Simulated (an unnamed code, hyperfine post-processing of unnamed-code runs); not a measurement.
# 23Na NMR of paramagnetic Na3MnF6, part 2 of 2

How far does Mn shift the 23Na and 19F resonances of Na3MnF6 at 320 K?

DFT, PBEsol+U, plane-wave PAW, default files, collinear spin, scalar-relativistic.

So far. Step 2 (Saturated spin state): Spin density in the bc plane at fractional x = 0.222, with atoms of Na and F within 0.2 Å of it.

**3. Spin flips**

Above the ordering point the moments are not free: their couplings set the Weiss constant, which scales every shift. Reversing one ion measures these couplings, and shows at once how much of each shift that ion sends.

Contents of input.yaml:

```yaml
crystal:
  lattice:
    - [5.4709, 0.0, 0.0]
    - [0.0, 5.683, 0.0]
    - [-5.3249278758, 0.0, 8.0720802585]
  atoms:
    - { symbol: Mn, position: [0.0, 0.0, 0.0], spin: -3.3 }
    - { symbol: Mn, position: [0.0, 0.5, 0.5], spin: 3.3 }
    - { symbol: Na, position: [0.7591345769, 0.0571752648, 0.2503541499] }
    - { symbol: Na, position: [0.2408654231, 0.5571752648, 0.2496458501] }
    - { symbol: Na, position: [0.2408654231, 0.9428247352, 0.7496458501] }
    - { symbol: Na, position: [0.7591345769, 0.4428247352, 0.7503541499] }
    - { symbol: Na, position: [0.5, 0.0, 0.5] }
    - { symbol: Na, position: [0.5, 0.5, 0.0] }
    - { symbol: F, position: [0.0932683951, 0.7223282405, 0.9308887265] }
    - { symbol: F, position: [0.9067316049, 0.2223282405, 0.5691112735] }
    - { symbol: F, position: [0.9067316049, 0.2776717595, 0.0691112735] }
    - { symbol: F, position: [0.0932683951, 0.7776717595, 0.4308887265] }
    - { symbol: F, position: [0.7780854983, 0.8283930557, 0.0572809313] }
    - { symbol: F, position: [0.2219145017, 0.3283930557, 0.4427190687] }
    - { symbol: F, position: [0.2219145017, 0.1716069443, 0.9427190687] }
    - { symbol: F, position: [0.7780854983, 0.6716069443, 0.5572809313] }
    - { symbol: F, position: [0.3613913808, 0.9360503644, 0.2392184651] }
    - { symbol: F, position: [0.6386086192, 0.4360503644, 0.2607815349] }
    - { symbol: F, position: [0.6386086192, 0.0639496356, 0.7607815349] }
    - { symbol: F, position: [0.3613913808, 0.5639496356, 0.7392184651] }
magnetization:
  spin_polarized: true
kpoints:
  mp_grid: { grid: [5, 4, 3] }
scf:
  lower_state_search: "off"
  occupations: { method: fermi_dirac, width: 0.02 }
hamiltonian:
  xc: pbesol
  hubbard: [{ species: Mn, l: d, u_eff: 3.9 }]
output:
  efg:
    contact_densities: true
    quadrupole_moments_barn: { Mn: 0.33, Na: 0.104 }
  forces: false
```

Command:

```
dft run input.yaml --threads 4 --pin off --max-ram 16384MiB --backend cpu --events-out ev --progress --plain --runs-dir out
```

The program printed:

```text
[a pick of lines, long numbers rounded; other set-up, energy and force rows are left out]
[...]
atom   1  Mn V_zz =    -8.970192   η = 0.1829   by run symmetry: allowed   C_q = -71.5764 MHz
[...]
atom   2  Mn V_zz =    -8.970159   η = 0.1829   by run symmetry: allowed   C_q = -71.5762 MHz
[...]
atom   3  Na V_zz =    +0.915509   η = 0.7589   by run symmetry: allowed   C_q = +2.3022 MHz
[...]
atom   4  Na V_zz =    +0.915509   η = 0.7589   by run symmetry: allowed   C_q = +2.3022 MHz
[...]
atom   5  Na V_zz =    +0.915509   η = 0.7589   by run symmetry: allowed   C_q = +2.3022 MHz
[...]
atom   6  Na V_zz =    +0.915509   η = 0.7589   by run symmetry: allowed   C_q = +2.3022 MHz
[...]
atom   7  Na V_zz =    -0.949976   η = 0.2361   by run symmetry: allowed   C_q = -2.3889 MHz
[...]
atom   8  Na V_zz =    -0.949979   η = 0.2361   by run symmetry: allowed   C_q = -2.3889 MHz
[...]
atom   9  F  V_zz =    +9.460231   η = 0.0298   by run symmetry: allowed
[...]
atom  10  F  V_zz =    +9.460252   η = 0.0298   by run symmetry: allowed
[...]
atom  11  F  V_zz =    +9.460231   η = 0.0298   by run symmetry: allowed
[...]
atom  12  F  V_zz =    +9.460252   η = 0.0298   by run symmetry: allowed
[...]
atom  13  F  V_zz =    +9.779392   η = 0.0504   by run symmetry: allowed
[...]
atom  14  F  V_zz =    +9.779412   η = 0.0504   by run symmetry: allowed
[...]
atom  15  F  V_zz =    +9.779392   η = 0.0504   by run symmetry: allowed
[...]
atom  16  F  V_zz =    +9.779412   η = 0.0504   by run symmetry: allowed
[...]
atom  17  F  V_zz =    +4.078020   η = 0.2637   by run symmetry: allowed
[...]
atom  18  F  V_zz =    +4.078028   η = 0.2637   by run symmetry: allowed
[...]
atom  19  F  V_zz =    +4.078020   η = 0.2637   by run symmetry: allowed
[...]
atom  20  F  V_zz =    +4.078028   η = 0.2637   by run symmetry: allowed
[...]
Occupation matrices written to <dir>
```

Run time: 44 s. Hardware: 4 threads of Arm Neoverse V1, shared host; peak memory 1.9 GiB.

The parallel state has -26214.2230 eV at zero smearing. Each flip reverses one ion with all its periodic images. It gives an energy and, by half the change of the contact field, the share of that set of ions in each shift at 320 K (ppm; atoms of one site can get unlike shares):

```
atom reversed  energy (eV)  change (meV)      Na(1)      Na(2)        F(1)        F(2)        F(3)
          Mn1  -26214.2227           0.3  173 / 467  275 / 954  135 / 3600  181 / 1990  86 / 15800
```

In mean-field theory Θ = ΔE (S + 1) / (6 S k_B): Θ = 1 K. Couplings between an ion and its own images are missing, and in this cell images lie no farther than 1.2 times the shortest distance between magnetic ions, so couplings that may matter are lost and this Θ is not relied on. Θ = 0 is used for the shifts.

**4. Cost against result**

Spin transfer to the ligands hangs on how far the functional delocalises the open shell, so other levels show how much the fields depend on it.

Contact fields (T) with all moments parallel; times on 4 threads of Arm Neoverse V1, shared host. Each level takes the cutoff that its files ask for.

```
              level  moment (μB)  time  Na(1)  Na(2)   F(1)   F(2)  F(3)
PBEsol +U Mn 3.9 eV         8.00  42 s  0.152  0.293  0.889  0.518  3.79
             r2SCAN         8.00  80 s  0.119  0.328   1.55   1.13  4.90
             PBEsol         8.00  33 s  0.188  0.441   1.07  0.719  4.47
```

**5. Shifts at temperature**

The shift is δ = B · g μB (S + 1) / (3 k_B (T − Θ)) with g = 2; at 320 K and Θ = 0 K one tesla gives 4198 ppm. The anisotropy is a sum over point dipoles on the Mn ions, scaled alike; on atoms bound to Mn, spin in their own p shell adds an anisotropy that this leaves out.

```
 site  nucleus  δ_iso (ppm)  reduced anisotropy (ppm)  asymmetry
Na(1)     23Na          640                       413       0.86
Na(2)     23Na         1230                        74       0.98
 F(1)      19F         3730                      4540       0.03
 F(2)      19F         2170                      4710       0.04
 F(3)      19F        15900                      3350       0.03
```

The reduced anisotropy is δ_zz − δ_iso, with zz the principal value farthest from δ_iso. The Weiss constant adds its own doubt: exchange couplings from semilocal functionals with a U can miss even their sign, and a Θ lower by 100 K would lower every shift by 24 %.

23Na MAS at 9.4 T (105.9 MHz), 40 kHz, 320 K; contact and dipolar shift alone, no orbital or quadrupolar part; lines under 1.5 % of the strongest are left out. Lines of the NMR spectrum (strongest = 100):

```
position (ppm)         label  intensity
        -115.7      Na(1) -2        1.5
         261.9      Na(1) -1         11
         639.6  Na(1) centre        100
        1017.2      Na(1) +1         10
        1229.0  Na(2) centre         62
        1394.8      Na(1) +2        1.9
```

**6. What came out**

| Item | Value |
| --- | --- |
| spin of Mn | 2.00 |
| Weiss constant, mean field (rough, not used) | 1 K |
| 23Na contact shift at 320 K, Θ = 0 K | 640, 1230 ppm |
| 19F contact shift at 320 K, Θ = 0 K | 3730, 2170, 15900 ppm |

What this shows: At 320 K the Mn moments shift 23Na on Na(1) by 640 ppm, 23Na on Na(2) by 1230 ppm, 19F on F(1) by 3730 ppm, 19F on F(2) by 2170 ppm and 19F on F(3) by 15900 ppm, scaled with a pure Curie law. No measured Weiss constant is at hand, and the one from single flips is too rough to scale with, so the shifts are given for a pure Curie law; each 30 K of Θ would move them by about 9 %. Over the levels shown that keep the moment, the field at Na(1) runs from 0.119 T (r2SCAN) to 0.188 T (PBEsol). 1 further run of this session (trial settings, or flips that did not finish) is not shown. All this holds only well above the ordering temperature and the strongest exchange, neither of which is computed. The orbital (chemical) shift and the pseudocontact shift from g anisotropy are not included. For anions bound to the magnetic ion the point-dipole anisotropy lacks the spin in their own p orbitals, and their lines are broad and relax fast. On F(3) total and valence fields differ by over a quarter of the total (by up to 0.27 times the total); that core part hangs on the functional and on the program's treatment of the cores, and where it exceeds the total neither size nor sign of the shift is settled. The dipole sum is for a spherical crystallite; bulk susceptibility, which broadens real lines, and quadrupolar couplings are left out.

[Logs are printed without paths, hosts, clocks, repeated set-up lines and the standing remarks that a program may print on its own settings, such as how far it seeks lower states.]

[Hosts, paths, dates, database ids (printed as entryN), source tags and the programs' standing remarks are cut or masked in the printed files.]
